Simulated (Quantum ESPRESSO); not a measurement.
# Monolayer Bi2Te3: surface electronic structure, part 2 of 5

Wanted: the bands by layer, the work function or ionisation potential, and valence spectra of monolayer Bi2Te3. Spin–orbit coupling is left out of the bands unless a step names it.

Quantum ESPRESSO 7.5; DFT, PBEsol, plane waves, norm-conserving PseudoDojo pseudopotentials, scalar-relativistic.

So far. Step 2 (The crystal that the slab is cut from: self-consistent …): After 5 cycles the residual stands at 7.6e-4.

## Step 3: Relaxation

System of this step: Bi2Te3. The cell holds 5 atoms: 3 Te and 2 Bi. Its edges and angles: a = 4.386 Å, b = 4.386 Å, c = 22.553 Å, α = 90.0°, β = 90.0°, γ = 120.0°. It derives from Bi2Te3. How the cell was made: sheets cut from a layered crystal; 1 sheet. Regions: L1, 1 atom (1 Te); L2, 1 atom (1 Bi); L3, 1 atom (1 Te); rest, 2 atoms (1 Bi and 1 Te). Vacuum lies along c.

The cut or typed positions aren't at rest, and spectra shift with geometry, so the relaxation comes first. A dispersion term is on.

Contents of relax.in:

```
&control
  calculation = 'relax'
  prefix = 'pes'
  outdir = './tmp'
  pseudo_dir = './pp'
  tprnfor = .true.
  nstep = 45
  forc_conv_thr = 0.00117
/
&system
  ibrav = 0
  nat = 5
  ntyp = 2
  ecutwfc = 80.0
  ecutrho = 320.0
  occupations = 'smearing'
  nbnd = 47
  smearing = 'fd'
  degauss = 0.00147
  vdw_corr = 'dft-d3'
  dftd3_version = 4
/
&electrons
  conv_thr = 3e-08
  mixing_beta = 0.3
  electron_maxstep = 120
  mixing_mode = 'local-TF'
/
&ions
/
ATOMIC_SPECIES
Te 127.6000 Te.upf
Bi 208.9804 Bi.upf
CELL_PARAMETERS angstrom
 4.386000000 0.000000000 0.000000000
 -2.193000000 3.798387421 0.000000000
 0.000000000 0.000000000 22.553090333
ATOMIC_POSITIONS crystal
Te 0.333333333 0.666666667 0.667451339
Bi 0.000000000 0.000000000 0.590148769
Te 0.666666667 0.333333333 0.500000000
Bi 0.333333333 0.666666667 0.409851231
Te 0.000000000 0.000000000 0.332548661
K_POINTS automatic
6 6 1 0 0 0
```

Launch:

```
$ OMP_NUM_THREADS=1 mpirun -n 4 pw.x -nk 4 -in relax.in > relax.out
```

Output:

```text
[banner, memory and clock lines left out]
Program PWSCF v.7.5 starts

          URL

     Message from routine setup:
     using ibrav=0 with symmetry is DISCOURAGED, use correct ibrav instead

     G-vector sticks info

     bravais-lattice index     =            0
     lattice parameter (alat)  =       8.2883  a.u.
     unit-cell volume          =    2535.5405 (a.u.)^3
     number of atoms/cell      =            5
     number of atomic types    =            2
     number of electrons       =        78.00
     number of Kohn-Sham states=           47
     kinetic-energy cutoff     =      80.0000  Ry
     charge density cutoff     =     320.0000  Ry
     scf convergence threshold =      3.0E-08
     mixing beta               =       0.3000
     number of iterations used =            8  local-TF  mixing
     energy convergence thresh.=      1.0E-04
     force convergence thresh. =      1.2E-03
     Exchange-correlation= PBESOL
                           (   1   4  10   8   0   0   0)
     nstep                     =           45

     celldm(1)=   8.288339  celldm(2)=   0.000000  celldm(3)=   0.000000
     celldm(4)=   0.000000  celldm(5)=   0.000000  celldm(6)=   0.000000

     crystal axes: (cart. coord. in units of alat)
               a(1) = (   1.000000   0.000000   0.000000 )
               a(2) = (  -0.500000   0.866025   0.000000 )
               a(3) = (   0.000000   0.000000   5.142063 )

     reciprocal axes: (cart. coord. in units 2 pi/alat)
               b(1) = (  1.000000  0.577350 -0.000000 )
               b(2) = (  0.000000  1.154701  0.000000 )
               b(3) = (  0.000000 -0.000000  0.194474 )

     PseudoPot. # 1 for Te read from file:
     ./pp/Te.upf
     Pseudo is Norm-conserving + core correction, Zval = 16.0
     Generated using ONCVPSP code by D. R. Hamann
     Using radial grid of 1294 points,  6 beta functions with:
                l(1) =   0
                l(2) =   0
                l(3) =   1
                l(4) =   1
                l(5) =   2
                l(6) =   2

     PseudoPot. # 2 for Bi read from file:
     ./pp/Bi.upf
     Pseudo is Norm-conserving + core correction, Zval = 15.0
     Generated using ONCVPSP code by D. R. Hamann
     Using radial grid of 1472 points,  6 beta functions with:
                l(1) =   0
                l(2) =   0
                l(3) =   1
                l(4) =   1
                l(5) =   2
                l(6) =   2

     atomic species   valence    mass     pseudopotential
     Te               16.00   127.60000     Te( 1.00)
     Bi               15.00   208.98040     Bi( 1.00)

     12 Sym. Ops., with inversion, found ( 6 have fractional translation)

   Cartesian axes

     site n.     atom                  positions (alat units)
         1        Te     tau(   1) = (  -0.0000000   0.5773503   3.4320771  )
         2        Bi     tau(   2) = (   0.0000000   0.0000000   3.0345824  )
         3        Te     tau(   3) = (   0.5000000   0.2886751   2.5710317  )
         4        Bi     tau(   4) = (  -0.0000000   0.5773503   2.1074810  )
         5        Te     tau(   5) = (   0.0000000   0.0000000   1.7099863  )

     DFT-D3 Dispersion Correction (3-body terms):
       Reference C6 values for interpolation:

         atom   Coordination number   C6
         Te         0.000           851.07
         Te         0.981           850.20
         Te         1.964           837.16
         Bi         0.000          1235.06
         Bi         0.982          1188.09
         Bi         1.966          1132.10
         Bi         2.950          1067.76

       Values used:

         atom   Coordination number  R0_AB[au]  C6      C8
         Te         2.793            3.676    837.16  84978.10
         Bi         5.283            3.890   1067.76 147315.96
         Te         4.604            3.676    837.16  84978.05
         Bi         5.283            3.890   1067.76 147315.96
         Te         2.793            3.676    837.16  84978.10

         Molecular C6 ( Ry / a.u.^6 ) =     23149.02

     number of k points=     7  Fermi-Dirac smearing, width (Ry)=  0.0015
                       cart. coord. in units 2pi/alat
        k(    1) = (   0.0000000   0.0000000   0.0000000), wk =   0.0555556
        k(    2) = (   0.0000000   0.1924501   0.0000000), wk =   0.3333333
        k(    3) = (   0.0000000   0.3849002   0.0000000), wk =   0.3333333
        k(    4) = (   0.0000000  -0.5773503   0.0000000), wk =   0.1666667
        k(    5) = (   0.1666667   0.2886751   0.0000000), wk =   0.3333333
        k(    6) = (   0.1666667   0.4811252   0.0000000), wk =   0.6666667
        k(    7) = (   0.3333333   0.5773503   0.0000000), wk =   0.1111111

     Dense  grid:   245097 G-vectors     FFT dimensions: (  48,  48, 243)

     Initial potential from superposition of free atoms

     starting charge      77.9979, renormalised to      78.0000

     negative rho (up, down):  4.925E-05 0.000E+00
     Starting wfcs are   45 randomized atomic wfcs +    2 random wfcs

     per-process dynamical memory:   218.9 Mb

     Self-consistent Calculation

     iteration #  1     ecut=    80.00 Ry     beta= 0.30
     Davidson diagonalization with overlap
     ethr =  1.00E-02,  avg # of iterations =  4.9

     Threshold (ethr) on eigenvalues was too large:
     Diagonalizing with lowered threshold

     Davidson diagonalization with overlap
     ethr =  1.52E-04,  avg # of iterations =  5.9

     negative rho (up, down):  6.334E-06 0.000E+00

     total energy              =    -955.98666785 Ry
     estimated scf accuracy    <       0.11243937 Ry

     iteration #  2     ecut=    80.00 Ry     beta= 0.30
     Davidson diagonalization with overlap
     ethr =  1.44E-04,  avg # of iterations =  1.0

     total energy              =    -955.96527063 Ry
     estimated scf accuracy    <       0.06426658 Ry

     iteration #  3     ecut=    80.00 Ry     beta= 0.30
     Davidson diagonalization with overlap
     ethr =  8.24E-05,  avg # of iterations =  3.0

     total energy              =    -955.97323053 Ry
     estimated scf accuracy    <       0.00245264 Ry

     iteration #  4     ecut=    80.00 Ry     beta= 0.30
     Davidson diagonalization with overlap
     ethr =  3.14E-06,  avg # of iterations =  7.6

     total energy              =    -955.97325018 Ry
     estimated scf accuracy    <       0.00059754 Ry

     iteration #  5     ecut=    80.00 Ry     beta= 0.30
     Davidson diagonalization with overlap
     ethr =  7.66E-07,  avg # of iterations =  2.0

     total energy              =    -955.97334210 Ry
[...]
smearing contrib. (-TS)   =      -0.00000000 Ry
     internal energy E=F+TS    =    -955.97573391 Ry

     The total energy is F=E-TS. E is the sum of the following terms:
     one-electron contribution =   -3541.68575477 Ry
     hartree contribution      =    1782.30366889 Ry
     xc contribution           =    -232.12533475 Ry
     ewald contribution        =    1035.65098311 Ry
     DFT-D3 Dispersion         =      -0.11929637 Ry

     convergence has been achieved in  10 iterations

     Forces acting on atoms (cartesian axes, Ry/au):

[...]
atom    3 type  1   force =     0.00000000    0.00000000    0.00000000
     atom    4 type  2   force =     0.00000000    0.00000000    0.00280185
     atom    5 type  1   force =    -0.00000000    0.00000000   -0.00252368

     Total force =     0.005333     Total SCF correction =     0.000095
     Energy error            =      2.6E-04 Ry
     Gradient error          =      2.8E-03 Ry/Bohr

     number of scf cycles    =   9
     number of bfgs steps    =   8

     energy             old  =    -955.9754708700 Ry
     energy             new  =    -955.9757339053 Ry

     CASE: energy            _new < energy            _old

     new trust radius        =       0.0081730256 bohr
     new conv_thr            =       0.0000000007 Ry

ATOMIC_POSITIONS (crystal)
[...]
Te               0.6666666670        0.3333333330        0.5000000000
Bi               0.3333333330        0.6666666670        0.4125867648
Te              -0.0000000000       -0.0000000000        0.3377166234

     XML data file
     NEW-OLD atomic charge density approx. for the potential

     negative rho (up, down):  1.376E-06 0.000E+00

     per-process dynamical memory:   240.8 Mb

     Self-consistent Calculation

     iteration #  1     ecut=    80.00 Ry     beta= 0.30
[...]
Threshold (ethr) on eigenvalues was too large:
     Diagonalizing with lowered threshold

     Davidson diagonalization with overlap
     ethr =  4.52E-08,  avg # of iterations =  2.3

     negative rho (up, down):  9.737E-07 0.000E+00

     total energy              =    -955.97578363 Ry
     estimated scf accuracy    <       0.00003462 Ry

     iteration #  2     ecut=    80.00 Ry     beta= 0.30
     Davidson diagonalization with overlap
     ethr =  4.44E-08,  avg # of iterations =  1.0

     negative rho (up, down):  1.009E-06 0.000E+00

     total energy              =    -955.97577888 Ry
     estimated scf accuracy    <       0.00002054 Ry

     iteration #  3     ecut=    80.00 Ry     beta= 0.30
     Davidson diagonalization with overlap
     ethr =  2.63E-08,  avg # of iterations =  1.9

     negative rho (up, down):  9.659E-07 0.000E+00

     total energy              =    -955.97578106 Ry
     estimated scf accuracy    <       0.00000042 Ry

     iteration #  4     ecut=    80.00 Ry     beta= 0.30
     Davidson diagonalization with overlap
     ethr =  5.37E-10,  avg # of iterations =  3.3

     negative rho (up, down):  1.030E-06 0.000E+00

     total energy              =    -955.97578109 Ry
     estimated scf accuracy    <       0.00000018 Ry

     iteration #  5     ecut=    80.00 Ry     beta= 0.30
     Davidson diagonalization with overlap
     ethr =  2.25E-10,  avg # of iterations =  2.0

     negative rho (up, down):  8.662E-07 0.000E+00

     total energy              =    -955.97578110 Ry
     estimated scf accuracy    <       0.00000004 Ry

     iteration #  6     ecut=    80.00 Ry     beta= 0.30
     Davidson diagonalization with overlap
     ethr =  5.14E-11,  avg # of iterations =  1.7

     negative rho (up, down):  5.389E-07 0.000E+00

     total energy              =    -955.97578109 Ry
     estimated scf accuracy    <       0.00000002 Ry

     iteration #  7     ecut=    80.00 Ry     beta= 0.30
     Davidson diagonalization with overlap
     ethr =  1.93E-11,  avg # of iterations =  2.0

     negative rho (up, down):  5.461E-08 0.000E+00

     total energy              =    -955.97578110 Ry
     estimated scf accuracy    <          2.6E-09 Ry

     iteration #  8     ecut=    80.00 Ry     beta= 0.30
     Davidson diagonalization with overlap
     ethr =  3.33E-12,  avg # of iterations =  2.1

     End of self-consistent calculation

          k = 0.0000 0.0000 0.0000 ( 30655 PWs)   bands (ev):

[...]
2.4469   2.4469   3.2181   3.5295   3.5295   5.8991   6.0738

          k = 0.0000 0.1925 0.0000 ( 30647 PWs)   bands (ev):

[...]
2.8308   2.9808   3.6102   3.9447   4.3612   5.8233   6.2508

          k = 0.0000 0.3849 0.0000 ( 30642 PWs)   bands (ev):

[...]
3.1944   3.4487   4.2168   4.6625   4.9854   5.4941   6.7405

          k = 0.0000-0.5774 0.0000 ( 30624 PWs)   bands (ev):

[...]
3.2413   3.3819   4.3519   4.6954   4.9428   5.7073   6.8468

          k = 0.1667 0.2887 0.0000 ( 30616 PWs)   bands (ev):

[...]
3.2667   3.2797   3.9639   4.9590   4.9943   5.9152   5.9841

          k = 0.1667 0.4811 0.0000 ( 30653 PWs)   bands (ev):

[...]
-21.6117 -21.6028 -21.5991 -21.5943 -21.5921 -21.5873 -21.5857 -21.5843
   -21.5824 -10.3286  -9.9878  -9.2244  -8.6902  -8.4203  -3.3421  -2.6039
    -2.1573  -1.9356  -1.3198  -0.9253   0.0389   0.3827   0.6845   2.8396
     3.3254   3.4993   4.5384   5.1788   5.4207   5.6561   6.9322

          k = 0.3333 0.5774 0.0000 ( 30660 PWs)   bands (ev):

   -35.0078 -35.0046 -35.0046 -34.9973 -34.9973 -34.9972 -34.9972 -34.9777
   -34.9777 -34.9777 -34.9777 -34.9770 -34.9770 -34.9678 -34.9678 -21.6095
   -21.6095 -21.6083 -21.6019 -21.5892 -21.5892 -21.5892 -21.5879 -21.5842
   -21.5842  -9.5637  -9.5637  -9.2922  -9.1009  -9.1009  -3.2373  -2.7914
    -2.7914  -2.0872  -1.3132  -1.3132  -0.1546   0.5886   0.5886   3.0460
     3.6129   3.6129   5.0050   5.5428   5.5428   7.2337   7.2337

     the Fermi energy is     1.3539 ev

!    total energy              =    -955.97578110 Ry
     estimated scf accuracy    <          4.4E-10 Ry
     smearing contrib. (-TS)   =      -0.00000000 Ry
     internal energy E=F+TS    =    -955.97578110 Ry

     The total energy is F=E-TS. E is the sum of the following terms:
     one-electron contribution =   -3540.97970405 Ry
     hartree contribution      =    1781.94625968 Ry
     xc contribution           =    -232.12244868 Ry
     ewald contribution        =    1035.29941275 Ry
     DFT-D3 Dispersion         =      -0.11930081 Ry

     convergence has been achieved in   8 iterations

     Forces acting on atoms (cartesian axes, Ry/au):

     atom    1 type  1   force =     0.00000000    0.00000000    0.00090201
     atom    2 type  2   force =    -0.00000000   -0.00000000   -0.00065030
     atom    3 type  1   force =     0.00000000    0.00000000    0.00000000
     atom    4 type  2   force =     0.00000000    0.00000000    0.00065030
     atom    5 type  1   force =     0.00000000    0.00000000   -0.00090201

     Total force =     0.001573     Total SCF correction =     0.000153
     Energy error            =      4.7E-05 Ry
     Gradient error          =      9.0E-04 Ry/Bohr

     bfgs converged in  10 scf cycles and   9 bfgs steps
     (criteria: energy <  1.0E-04 Ry, force <  1.2E-03 Ry/Bohr)

     End of BFGS Geometry Optimization

     Final energy             =    -955.9757811036 Ry

     File ./tmp/pes.bfgs deleted, as requested
Begin final coordinates

ATOMIC_POSITIONS (crystal)
Te               0.3333333330        0.6666666670        0.6622833766
Bi               0.0000000000       -0.0000000000        0.5874132352
Te               0.6666666670        0.3333333330        0.5000000000
Bi               0.3333333330        0.6666666670        0.4125867648
Te              -0.0000000000       -0.0000000000        0.3377166234
End final coordinates

     XML data file, charge density, pseudopotentials, collected wavefunctions

                                        0.00s GPU  (     664 calls)
```

The job ended after 8.4 min (4 MPI ranks of Intel Xeon 6975P-C (Granite Rapids), shared host; 33 min of CPU time).

The steps of the relaxation:

| step | energy less that of the first step (eV) | largest force (eV/Å) |
| --- | --- | --- |
| 1 | 0.0000 | 0.3321 |
| 2 | -0.0043 | 0.2822 |
| 3 | -0.0082 | 0.2362 |
| 4 | -0.0129 | 0.1712 |
| 5 | -0.0179 | 0.1548 |
| 6 | -0.0223 | 0.2273 |
| 7 | -0.0251 | 0.2346 |
| 8 | -0.0289 | 0.1921 |
| 9 | -0.0325 | 0.0720 |
| 10 | -0.0331 | 0.0232 |

The atoms that moved most (Å):

| atom | dx | dy | dz | length |
| --- | --- | --- | --- | --- |
| Te1 | 0.000 | 0.000 | -0.117 | 0.117 |
| Te5 | 0.000 | 0.000 | 0.117 | 0.117 |
| Bi4 | 0.000 | 0.000 | 0.062 | 0.062 |
| Bi2 | 0.000 | 0.000 | -0.062 | 0.062 |

Final coordinates:

```cif
data_structure
_symmetry_space_group_name_H-M 'P 1'
_symmetry_Int_Tables_number 1
_cell_length_a 4.3860
_cell_length_b 4.3860
_cell_length_c 22.5531
_cell_angle_alpha 90.000
_cell_angle_beta 90.000
_cell_angle_gamma 120.000
_cell_volume 375.73
loop_
_atom_site_label
_atom_site_type_symbol
_atom_site_fract_x
_atom_site_fract_y
_atom_site_fract_z
_atom_site_occupancy
Te1 Te 0.33333 0.66667 0.66228 1
Bi2 Bi 0.00000 0.00000 0.58741 1
Te3 Te 0.66667 0.33333 0.50000 1
Bi4 Bi 0.33333 0.66667 0.41259 1
Te5 Te 0.00000 0.00000 0.33772 1
```

Numbers from this step:

```yaml
free_energy: -13006.7131 eV
fermi_energy: 1.354 eV
gap_on_the_k_mesh: 0.8571 eV
```

The relaxation ends 6.6 meV an atom lower, with a largest force of 0.023 eV/Å.

(Part 2 of 5 ends here.)

[Logs are printed without paths, hosts, clocks, repeated set-up lines and the standing remarks that a program may print on its own settings, such as how far it seeks lower states.]

[Hosts, paths, dates, database ids (printed as entryN), source tags and the programs' standing remarks are cut or masked in the printed files.]

[Maps of the electrostatic potential energy from the unnamed code leave out the sawtooth potential of an applied field or a dipole correction, so their vacuum need not be flat; work functions include it.]
